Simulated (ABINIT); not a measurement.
## AlP (F-43m): a self-consistent loop beyond G0W0, cycle by cycle

Wanted: G0W0 and self-consistent gaps of AlP (F-43m), with the cost of the cycles.

Method: PBE and many-body steps on it, plane waves, in ABINIT 10.8.3.

Most raw output is cut from this account.

## Step 1: The starting structure

The structure is cubic, space group F-43m (No. 216). Conventional cell: a = 5.473 Å, b = 5.473 Å, c = 5.473 Å, α = 90.00°, β = 90.00°, γ = 90.00°. Nearest to Al lie 4 P at 2.37 Å. Nearest to P lie 4 Al at 2.37 Å. Farther neighbours are not listed.

The cell and positions are those that the Materials Project relaxed with its own functionals (PBE, PBE+U or r2SCAN), kept fixed.

## Step 2: Empty states on the mesh, 4×4×4 mesh, 200 bands

This step: ABINIT 10.8.3; DFT, PBE, plane waves, norm-conserving pseudopotentials.

The sums over transitions need many empty states on a uniform mesh; this step solves for them.

File run.abi:

```
acell 3*1.0 Angstrom
rprim 
  -0.000000000000 2.736483713000 2.736483713000
  2.736483713000 -0.000000000000 2.736483713000
  2.736483713000 2.736483713000 -0.000000000000
ntypat 2
znucl 13 15
natom 2
typat 1 2
xred 
  0.000000000000 0.000000000000 0.000000000000
  0.750000000000 0.750000000000 0.750000000000
pp_dirpath "pseudos"
pseudos "Al.upf, P.upf"
ecut 18
ngkpt 4 4 4
nshiftk 1
shiftk 0 0 0
kptopt 1
chksymbreak 0
irdden 1
istwfk *1
nband 200
prtvol 0
optdriver 6
gwr_task "HDIAGO"
paral_kgb 0
occopt 1
indata_prefix "in"
outdata_prefix "out"
tmpdata_prefix "tmp"
```

Run with:

```console
$ OMP_NUM_THREADS=1 mpirun -n 8 abinit run.abi > log
```

The job ended after 2.3 s (8 MPI ranks of Intel Xeon 6975P-C (Granite Rapids), shared host; peak memory 0.12 GiB; 16 s of CPU time).

Numbers from this step:

```yaml
gap: 1.587 eV
k_of_the_valence_top: 0, 0, 0
k_of_the_conduction_bottom: 0.5, 0.5, 0
least_direct_gap: 3.223 eV
k_points_computed: 8
lowest_point_of_the_top_converged_band_above_the_valence_top: 144.9838 eV
```

On this mesh the gap is 1.587 eV.

The density comes from a self-consistent run that is not shown.

## Step 3: Screening, 4×4×4 mesh, 192 bands, screening to 217.7 eV

The RPA dielectric matrix is built and inverted for each q.

This step: RPA screening on PBE, plane waves, norm-conserving pseudopotentials.

Changes to run.abi since step 2:

```diff
@@ -20,10 +20,11 @@
 chksymbreak 0
-irdden 1
 istwfk *1
-nband 200
-prtvol 0
-optdriver 6
-gwr_task "HDIAGO"
-paral_kgb 0
 occopt 1
+irdwfk 1
+optdriver 3
+nband 192
+ecuteps 8
+inclvkb 2
+awtr 1
+symchi 1
 indata_prefix "in"
```

Elapsed: 8.7 s, on 8 MPI ranks; peak memory 1 GiB.

This step gave:

```
ε∞ with local fields, on this mesh, along the program's q direction : 10.73
the same without local fields                                       : 12.22
plasma frequency                                                    : 16.41 eV
plane waves in the screening matrix                                 : 307
```

Local fields lower ε∞ by 12 %. On a Γ-centred mesh this coarse the value itself is usually too large, while a short band sum pulls it down.

## Step 4: G0W0

The self-energy is evaluated for the states that the input lists, and the levels follow from it, in one-shot runs by the linearised quasiparticle equation.

This step: G0W0 on PBE, plane waves, norm-conserving pseudopotentials.

Changes to run.abi since step 3:

```diff
@@ -23,8 +23,17 @@
 irdwfk 1
-optdriver 3
+optdriver 4
 nband 192
+gwcalctyp 0
+ecutsigx 18
+symsigma 1
+nkptgw 2
+kptgw 
+  0.0000000000 0.0000000000 0.0000000000
+  0.5000000000 0.5000000000 0.0000000000
+bdgw 
+  2 8
+  3 6
 ecuteps 8
-inclvkb 2
-awtr 1
-symchi 1
+irdscr 1
+ppmodel 1
 indata_prefix "in"
```

Wall time 12 s (8 MPI ranks); peak memory 1.3 GiB; 92 s of CPU time.

Numbers from this step:

```
G0W0 gap on the points computed              : 2.387 eV
starting gap on the mesh                     : 1.587 eV
k of the valence top                         : 0, 0, 0
k of the conduction bottom                   : 0.5, 0.5, 0
Z at the valence top                         : 0.765
Z at the conduction bottom                   : 0.794
least direct G0W0 gap on the computed points : 4.125 eV
```

The gap on the mesh goes from 1.59 eV to 2.39 eV, a correction of +0.80 eV.

## Step 5: QSGW, cycle 1

This step: QSGW on PBE, plane waves, norm-conserving pseudopotentials.

Changes to run.abi since step 4:

```diff
@@ -25,12 +25,24 @@
 nband 192
-gwcalctyp 0
+gwcalctyp 28
 ecutsigx 18
-symsigma 1
-nkptgw 2
+symsigma 0
+nkptgw 8
 kptgw 
   0.0000000000 0.0000000000 0.0000000000
+  0.2500000000 0.0000000000 0.0000000000
+  0.5000000000 0.0000000000 0.0000000000
+  0.2500000000 0.2500000000 0.0000000000
+  0.5000000000 0.2500000000 0.0000000000
+  -0.2500000000 0.2500000000 0.0000000000
   0.5000000000 0.5000000000 0.0000000000
+  -0.2500000000 0.5000000000 0.2500000000
 bdgw 
-  2 8
-  3 6
+  1 11
+  1 11
+  1 11
+  1 11
+  1 11
+  1 11
+  1 11
+  1 11
 ecuteps 8
@@ -38,2 +50,3 @@
 ppmodel 1
+rhoqpmix 0.3
 indata_prefix "in"
```

Run time: 2.6 min. Hardware: 8 MPI ranks; peak memory 1.5 GiB.

This step gave:

| Item | Value |
| --- | --- |
| quasiparticle gap on the mesh | 2.632 eV |
| gap of the density functional on the mesh | 1.587 eV |
| k of the valence top | 0, 0, 0 |
| k of the conduction bottom | 0.5, 0.5, 0 |
| Z at the valence top | 1 |
| Z at the conduction bottom | 1 |
| least direct quasiparticle gap on the computed points | 4.398 eV |

Against G0W0 in ABINIT (4×4×4 mesh, 192 bands, screening to 217.7 eV, Godby-Needs plasmon pole), the gap moves by +0.245 eV.

## Step 6: Screening, 4×4×4 mesh, 192 bands, screening to 217.7 eV

This step: RPA screening on PBE, plane waves, norm-conserving pseudopotentials.

File run.abi:

```
acell 3*1.0 Angstrom
rprim 
  -0.000000000000 2.736483713000 2.736483713000
  2.736483713000 -0.000000000000 2.736483713000
  2.736483713000 2.736483713000 -0.000000000000
ntypat 2
znucl 13 15
natom 2
typat 1 2
xred 
  0.000000000000 0.000000000000 0.000000000000
  0.750000000000 0.750000000000 0.750000000000
pp_dirpath "pseudos"
pseudos "Al.upf, P.upf"
ecut 18
ngkpt 4 4 4
nshiftk 1
shiftk 0 0 0
kptopt 1
chksymbreak 0
istwfk *1
occopt 1
irdwfk 1
optdriver 3
nband 192
ecuteps 8
inclvkb 2
awtr 1
symchi 1
gwcalctyp 28
mbpt_sciss 1.213 eV
nqptdm 1
qptdm 
  0 0 0
indata_prefix "in"
outdata_prefix "out"
tmpdata_prefix "tmp"
```

The job ended after 2.6 s (8 MPI ranks; peak memory 0.12 GiB; 19 s of CPU time).

This step gave:

```
ε∞ with local fields, on this mesh, along the program's q direction : 8.742
the same without local fields                                       : 9.797
plasma frequency                                                    : 16.41 eV
plane waves in the screening matrix                                 : 307
```

This screening uses the functional's bands under a rigid shift, the mean opening of the cycle before.

## Step 7: Screening, 4×4×4 mesh, 192 bands, screening to 217.7 eV

This step: RPA screening on PBE from quasiparticle energies and orbitals, plane waves, norm-conserving pseudopotentials.

Changes to run.abi since step 6:

```diff
@@ -29,7 +29,13 @@
 symchi 1
+irdqps 1
 gwcalctyp 28
-mbpt_sciss 1.213 eV
-nqptdm 1
+nqptdm 7
 qptdm 
-  0 0 0
+  0.2500000000 0.0000000000 0.0000000000
+  0.5000000000 0.0000000000 0.0000000000
+  0.2500000000 0.2500000000 0.0000000000
+  0.5000000000 0.2500000000 0.0000000000
+  -0.2500000000 0.2500000000 0.0000000000
+  0.5000000000 0.5000000000 0.0000000000
+  -0.2500000000 0.5000000000 0.2500000000
 indata_prefix "in"
```

File mrgscr.stdin:

```
2
merged
q0_SCR
out_SCR
1
```

Run with:

```console
$ OMP_NUM_THREADS=1 mpirun -n 8 abinit run.abi > log; mrgscr < mrgscr.stdin
```

It took 7.5 s on 8 MPI ranks; peak memory 1 GiB.

This step gave:

```
plasma frequency                    : 16.41 eV
plane waves in the screening matrix : 307
```

This screening reads the quasiparticle levels of the cycle before.

## Step 8: QSGW, cycle 2

The corrected levels of the last cycle go back in.

This step: QSGW on PBE, plane waves, norm-conserving pseudopotentials.

Changes to run.abi since step 7:

```diff
@@ -23,12 +23,10 @@
 irdwfk 1
-optdriver 3
+optdriver 4
 nband 192
-ecuteps 8
-inclvkb 2
-awtr 1
-symchi 1
-irdqps 1
 gwcalctyp 28
-nqptdm 7
-qptdm 
+ecutsigx 18
+symsigma 0
+nkptgw 8
+kptgw 
+  0.0000000000 0.0000000000 0.0000000000
   0.2500000000 0.0000000000 0.0000000000
@@ -40,2 +38,16 @@
   -0.2500000000 0.5000000000 0.2500000000
+bdgw 
+  1 11
+  1 11
+  1 11
+  1 11
+  1 11
+  1 11
+  1 11
+  1 11
+ecuteps 8
+irdscr 1
+ppmodel 1
+irdqps 1
+rhoqpmix 0.3
 indata_prefix "in"
```

Run with:

```console
$ OMP_NUM_THREADS=1 mpirun -n 8 abinit run.abi > log
```

The job ended after 2.5 min (8 MPI ranks; peak memory 1.5 GiB; 20 min of CPU time).

Numbers from this step:

```
quasiparticle gap on the mesh                         : 2.739 eV
gap of the density functional on the mesh             : 1.587 eV
k of the valence top                                  : 0, 0, 0
k of the conduction bottom                            : 0.5, 0.5, 0
least direct quasiparticle gap on the computed points : 4.526 eV
```

Against the cycle before, the gap moves by +0.107 eV.

## Step 9: Screening, 4×4×4 mesh, 192 bands, screening to 217.7 eV

This step: RPA screening on PBE, plane waves, norm-conserving pseudopotentials.

File run.abi:

```
acell 3*1.0 Angstrom
rprim 
  -0.000000000000 2.736483713000 2.736483713000
  2.736483713000 -0.000000000000 2.736483713000
  2.736483713000 2.736483713000 -0.000000000000
ntypat 2
znucl 13 15
natom 2
typat 1 2
xred 
  0.000000000000 0.000000000000 0.000000000000
  0.750000000000 0.750000000000 0.750000000000
pp_dirpath "pseudos"
pseudos "Al.upf, P.upf"
ecut 18
ngkpt 4 4 4
nshiftk 1
shiftk 0 0 0
kptopt 1
chksymbreak 0
istwfk *1
occopt 1
irdwfk 1
optdriver 3
nband 192
ecuteps 8
inclvkb 2
awtr 1
symchi 1
gwcalctyp 28
mbpt_sciss 1.338 eV
nqptdm 1
qptdm 
  0 0 0
indata_prefix "in"
outdata_prefix "out"
tmpdata_prefix "tmp"
```

Run time: 2.5 s. Hardware: 8 MPI ranks; peak memory 0.12 GiB; 18 s of CPU time.

This step gave:

* ε∞ with local fields, on this mesh, along the program's q direction: 8.584
* the same without local fields: 9.607
* plasma frequency: 16.41 eV
* plane waves in the screening matrix: 307

This screening uses the functional's bands under a rigid shift, the mean opening of the cycle before.

## Step 10: Screening, 4×4×4 mesh, 192 bands, screening to 217.7 eV

This step: RPA screening on PBE from quasiparticle energies and orbitals, plane waves, norm-conserving pseudopotentials.

Changes to run.abi since step 9:

```diff
@@ -29,7 +29,13 @@
 symchi 1
+irdqps 1
 gwcalctyp 28
-mbpt_sciss 1.338 eV
-nqptdm 1
+nqptdm 7
 qptdm 
-  0 0 0
+  0.2500000000 0.0000000000 0.0000000000
+  0.5000000000 0.0000000000 0.0000000000
+  0.2500000000 0.2500000000 0.0000000000
+  0.5000000000 0.2500000000 0.0000000000
+  -0.2500000000 0.2500000000 0.0000000000
+  0.5000000000 0.5000000000 0.0000000000
+  -0.2500000000 0.5000000000 0.2500000000
 indata_prefix "in"
```

mrgscr.stdin is that of step 7.

Run with:

```console
$ OMP_NUM_THREADS=1 mpirun -n 8 abinit run.abi > log; mrgscr < mrgscr.stdin
```

It took 7.3 s on 8 MPI ranks; peak memory 1 GiB; 56 s of CPU time.

Numbers from this step:

```
plasma frequency                    : 16.41 eV
plane waves in the screening matrix : 307
```

This screening reads the quasiparticle levels of the cycle before.

## Step 11: QSGW, cycle 3

This step: QSGW on PBE, plane waves, norm-conserving pseudopotentials.

Changes to run.abi since step 10:

```diff
@@ -23,12 +23,10 @@
 irdwfk 1
-optdriver 3
+optdriver 4
 nband 192
-ecuteps 8
-inclvkb 2
-awtr 1
-symchi 1
-irdqps 1
 gwcalctyp 28
-nqptdm 7
-qptdm 
+ecutsigx 18
+symsigma 0
+nkptgw 8
+kptgw 
+  0.0000000000 0.0000000000 0.0000000000
   0.2500000000 0.0000000000 0.0000000000
@@ -40,2 +38,16 @@
   -0.2500000000 0.5000000000 0.2500000000
+bdgw 
+  1 11
+  1 11
+  1 11
+  1 11
+  1 11
+  1 11
+  1 11
+  1 11
+ecuteps 8
+irdscr 1
+ppmodel 1
+irdqps 1
+rhoqpmix 0.3
 indata_prefix "in"
```

Run with:

```console
$ OMP_NUM_THREADS=1 mpirun -n 8 abinit run.abi > log
```

The job ended after 2.5 min (8 MPI ranks; peak memory 1.5 GiB; 20 min of CPU time).

Numbers from this step:

- quasiparticle gap on the mesh: 2.790 eV
- gap of the density functional on the mesh: 1.587 eV
- k of the valence top: 0, 0, 0
- k of the conduction bottom: 0.5, 0.5, 0
- least direct quasiparticle gap on the computed points: 4.579 eV

Against the cycle before, the gap moves by +0.051 eV.

## Step 12: Screening, 4×4×4 mesh, 192 bands, screening to 217.7 eV

This step: RPA screening on PBE, plane waves, norm-conserving pseudopotentials.

File run.abi:

```
acell 3*1.0 Angstrom
rprim 
  -0.000000000000 2.736483713000 2.736483713000
  2.736483713000 -0.000000000000 2.736483713000
  2.736483713000 2.736483713000 -0.000000000000
ntypat 2
znucl 13 15
natom 2
typat 1 2
xred 
  0.000000000000 0.000000000000 0.000000000000
  0.750000000000 0.750000000000 0.750000000000
pp_dirpath "pseudos"
pseudos "Al.upf, P.upf"
ecut 18
ngkpt 4 4 4
nshiftk 1
shiftk 0 0 0
kptopt 1
chksymbreak 0
istwfk *1
occopt 1
irdwfk 1
optdriver 3
nband 192
ecuteps 8
inclvkb 2
awtr 1
symchi 1
gwcalctyp 28
mbpt_sciss 1.389 eV
nqptdm 1
qptdm 
  0 0 0
indata_prefix "in"
outdata_prefix "out"
tmpdata_prefix "tmp"
```

Elapsed: 2.3 s, on 8 MPI ranks; peak memory 0.13 GiB; 16 s of CPU time.

This step gave:

```yaml
eps_infinity_with_local_fields_on_this_mesh_along_the_program_s_q_direction: 8.522
the_same_without_local_fields: 9.532
plasma_frequency: 16.41 eV
plane_waves_in_the_screening_matrix: 307
```

This screening uses the functional's bands under a rigid shift, the mean opening of the cycle before.

## Step 13: Screening, 4×4×4 mesh, 192 bands, screening to 217.7 eV

This step: RPA screening on PBE from quasiparticle energies and orbitals, plane waves, norm-conserving pseudopotentials.

Changes to run.abi since step 12:

```diff
@@ -29,7 +29,13 @@
 symchi 1
+irdqps 1
 gwcalctyp 28
-mbpt_sciss 1.389 eV
-nqptdm 1
+nqptdm 7
 qptdm 
-  0 0 0
+  0.2500000000 0.0000000000 0.0000000000
+  0.5000000000 0.0000000000 0.0000000000
+  0.2500000000 0.2500000000 0.0000000000
+  0.5000000000 0.2500000000 0.0000000000
+  -0.2500000000 0.2500000000 0.0000000000
+  0.5000000000 0.5000000000 0.0000000000
+  -0.2500000000 0.5000000000 0.2500000000
 indata_prefix "in"
```

mrgscr.stdin is that of step 10.

Run with:

```console
$ OMP_NUM_THREADS=1 mpirun -n 8 abinit run.abi > log; mrgscr < mrgscr.stdin
```

The job ended after 7.8 s (8 MPI ranks; peak memory 1 GiB).

Numbers from this step:

* plasma frequency: 16.41 eV
* plane waves in the screening matrix: 307

This screening reads the quasiparticle levels of the cycle before.

## Step 14: QSGW, cycle 4

This step: QSGW on PBE, plane waves, norm-conserving pseudopotentials.

Changes to run.abi since step 13:

```diff
@@ -23,12 +23,10 @@
 irdwfk 1
-optdriver 3
+optdriver 4
 nband 192
-ecuteps 8
-inclvkb 2
-awtr 1
-symchi 1
-irdqps 1
 gwcalctyp 28
-nqptdm 7
-qptdm 
+ecutsigx 18
+symsigma 0
+nkptgw 8
+kptgw 
+  0.0000000000 0.0000000000 0.0000000000
   0.2500000000 0.0000000000 0.0000000000
@@ -40,2 +38,16 @@
   -0.2500000000 0.5000000000 0.2500000000
+bdgw 
+  1 11
+  1 11
+  1 11
+  1 11
+  1 11
+  1 11
+  1 11
+  1 11
+ecuteps 8
+irdscr 1
+ppmodel 1
+irdqps 1
+rhoqpmix 0.3
 indata_prefix "in"
```

Run with:

```console
$ OMP_NUM_THREADS=1 mpirun -n 8 abinit run.abi > log
```

Elapsed: 2.5 min, on 8 MPI ranks; peak memory 1.5 GiB; 20 min of CPU time.

This step gave:

```
quasiparticle gap on the mesh                         : 2.779 eV
gap of the density functional on the mesh             : 1.587 eV
k of the valence top                                  : 0, 0, 0
k of the conduction bottom                            : 0.5, 0.5, 0
least direct quasiparticle gap on the computed points : 4.575 eV
```

Against the cycle before, the gap moves by −0.011 eV.

## Step 15: Screening, 4×4×4 mesh, 192 bands, screening to 217.7 eV

This step: RPA screening on PBE, plane waves, norm-conserving pseudopotentials.

File run.abi:

```
acell 3*1.0 Angstrom
rprim 
  -0.000000000000 2.736483713000 2.736483713000
  2.736483713000 -0.000000000000 2.736483713000
  2.736483713000 2.736483713000 -0.000000000000
ntypat 2
znucl 13 15
natom 2
typat 1 2
xred 
  0.000000000000 0.000000000000 0.000000000000
  0.750000000000 0.750000000000 0.750000000000
pp_dirpath "pseudos"
pseudos "Al.upf, P.upf"
ecut 18
ngkpt 4 4 4
nshiftk 1
shiftk 0 0 0
kptopt 1
chksymbreak 0
istwfk *1
occopt 1
irdwfk 1
optdriver 3
nband 192
ecuteps 8
inclvkb 2
awtr 1
symchi 1
gwcalctyp 28
mbpt_sciss 1.383 eV
nqptdm 1
qptdm 
  0 0 0
indata_prefix "in"
outdata_prefix "out"
tmpdata_prefix "tmp"
```

The job ended after 2.2 s (8 MPI ranks; peak memory 0.12 GiB).

This step gave:

```
ε∞ with local fields, on this mesh, along the program's q direction : 8.529
the same without local fields                                       : 9.540
plasma frequency                                                    : 16.41 eV
plane waves in the screening matrix                                 : 307
```

This screening uses the functional's bands under a rigid shift, the mean opening of the cycle before.

## Step 16: Screening, 4×4×4 mesh, 192 bands, screening to 217.7 eV

This step: RPA screening on PBE from quasiparticle energies and orbitals, plane waves, norm-conserving pseudopotentials.

Changes to run.abi since step 15:

```diff
@@ -29,7 +29,13 @@
 symchi 1
+irdqps 1
 gwcalctyp 28
-mbpt_sciss 1.383 eV
-nqptdm 1
+nqptdm 7
 qptdm 
-  0 0 0
+  0.2500000000 0.0000000000 0.0000000000
+  0.5000000000 0.0000000000 0.0000000000
+  0.2500000000 0.2500000000 0.0000000000
+  0.5000000000 0.2500000000 0.0000000000
+  -0.2500000000 0.2500000000 0.0000000000
+  0.5000000000 0.5000000000 0.0000000000
+  -0.2500000000 0.5000000000 0.2500000000
 indata_prefix "in"
```

mrgscr.stdin is that of step 13.

Run with:

```console
$ OMP_NUM_THREADS=1 mpirun -n 8 abinit run.abi > log; mrgscr < mrgscr.stdin
```

The job ended after 6.9 s (8 MPI ranks; peak memory 1 GiB; 53 s of CPU time).

This step gave:

```
plasma frequency                    : 16.41 eV
plane waves in the screening matrix : 307
```

This screening reads the quasiparticle levels of the cycle before.

## Step 17: QSGW, cycle 5

This step: QSGW on PBE, plane waves, norm-conserving pseudopotentials.

Changes to run.abi since step 16:

```diff
@@ -23,12 +23,10 @@
 irdwfk 1
-optdriver 3
+optdriver 4
 nband 192
-ecuteps 8
-inclvkb 2
-awtr 1
-symchi 1
-irdqps 1
 gwcalctyp 28
-nqptdm 7
-qptdm 
+ecutsigx 18
+symsigma 0
+nkptgw 8
+kptgw 
+  0.0000000000 0.0000000000 0.0000000000
   0.2500000000 0.0000000000 0.0000000000
@@ -40,2 +38,16 @@
   -0.2500000000 0.5000000000 0.2500000000
+bdgw 
+  1 11
+  1 11
+  1 11
+  1 11
+  1 11
+  1 11
+  1 11
+  1 11
+ecuteps 8
+irdscr 1
+ppmodel 1
+irdqps 1
+rhoqpmix 0.3
 indata_prefix "in"
```

Run with:

```console
$ OMP_NUM_THREADS=1 mpirun -n 8 abinit run.abi > log
```

It took 2.5 min on 8 MPI ranks; peak memory 1.5 GiB; 20 min of CPU time.

Numbers from this step:

```
quasiparticle gap on the mesh                         : 2.766 eV
gap of the density functional on the mesh             : 1.587 eV
k of the valence top                                  : 0, 0, 0
k of the conduction bottom                            : 0.5, 0.5, 0
least direct quasiparticle gap on the computed points : 4.568 eV
```

Against the cycle before, the gap moves by −0.013 eV.

## Step 18: Side by side

Times are wall times on 8 MPI ranks of Intel Xeon 6975P-C (Granite Rapids), shared host, good to a factor of about two. A run's time includes the screening step that it read.

```csv
run,mesh,bands,screening cutoff (eV),DFT gap (eV),gap on the mesh (eV),direct (eV),ε∞ used,time
G0W0,4×4×4,192,217.7,1.587,2.387,4.125,10.73,20 s
"QSGW, cycle 1",4×4×4,192,217.7,1.587,2.632,4.398,10.73,2.7 min
"QSGW, cycle 2",4×4×4,192,217.7,1.587,2.739,4.526,8.74,2.7 min
"QSGW, cycle 3",4×4×4,192,217.7,1.587,2.790,4.579,8.58,2.7 min
"QSGW, cycle 4",4×4×4,192,217.7,1.587,2.779,4.575,8.52,2.6 min
"QSGW, cycle 5",4×4×4,192,217.7,1.587,2.766,4.568,8.53,2.6 min
```

## Step 19: Results

- G0W0: 2.387 eV
- QSGW, cycle 1: 2.632 eV
- QSGW, cycle 2: 2.739 eV
- QSGW, cycle 3: 2.790 eV
- QSGW, cycle 4: 2.779 eV
- QSGW, cycle 5: 2.766 eV
- known limits: not at the basis limit; coarse k mesh

**Reading.** Only the bands that the input lists are updated; the others, empty or deep, keep the functional's energies or take a rigid shift. QSGW ends at 2.77 eV, +0.38 eV from G0W0, after 5 cycles that took 13 min beside the first screening; the last moved the gap by 0.013 eV. Bands and cutoff are finite, so the gap is not at the basis limit. The miss can reach some tenths of an eV and take either sign; the mesh is an error of its own. The 4×4×4 mesh is coarse for this cell, which bears on the long-range parts of exchange and screening. In the updated screening the q = 0 part is built from Kohn-Sham bands under a rigid shift, the other q from the quasiparticle levels.

[Paths, hosts, dates, memory and timing lines, banners, echoed tables and standing remarks are left out of the program output.]

[Logs are printed without paths, hosts, clocks, repeated set-up lines and the standing remarks that a program may print on its own settings, such as how far it seeks lower states.]

[Runs of the session that timed out or met a known fault of the program may be left out.]

[Hosts, paths, dates, database ids (printed as entryN), source tags and the programs' standing remarks are cut or masked in the printed files.]

[G0W0 gaps are taken among the corrected bands and points alone; a level outside them can change the order at an edge.]

[Where the unnamed code stands beside ABINIT at settings called matched, ABINIT's density can come from a denser mesh and the files from another edition; pairs whose starting gaps differed by over 0.03 eV were left out, so agreement reads better than it is.]
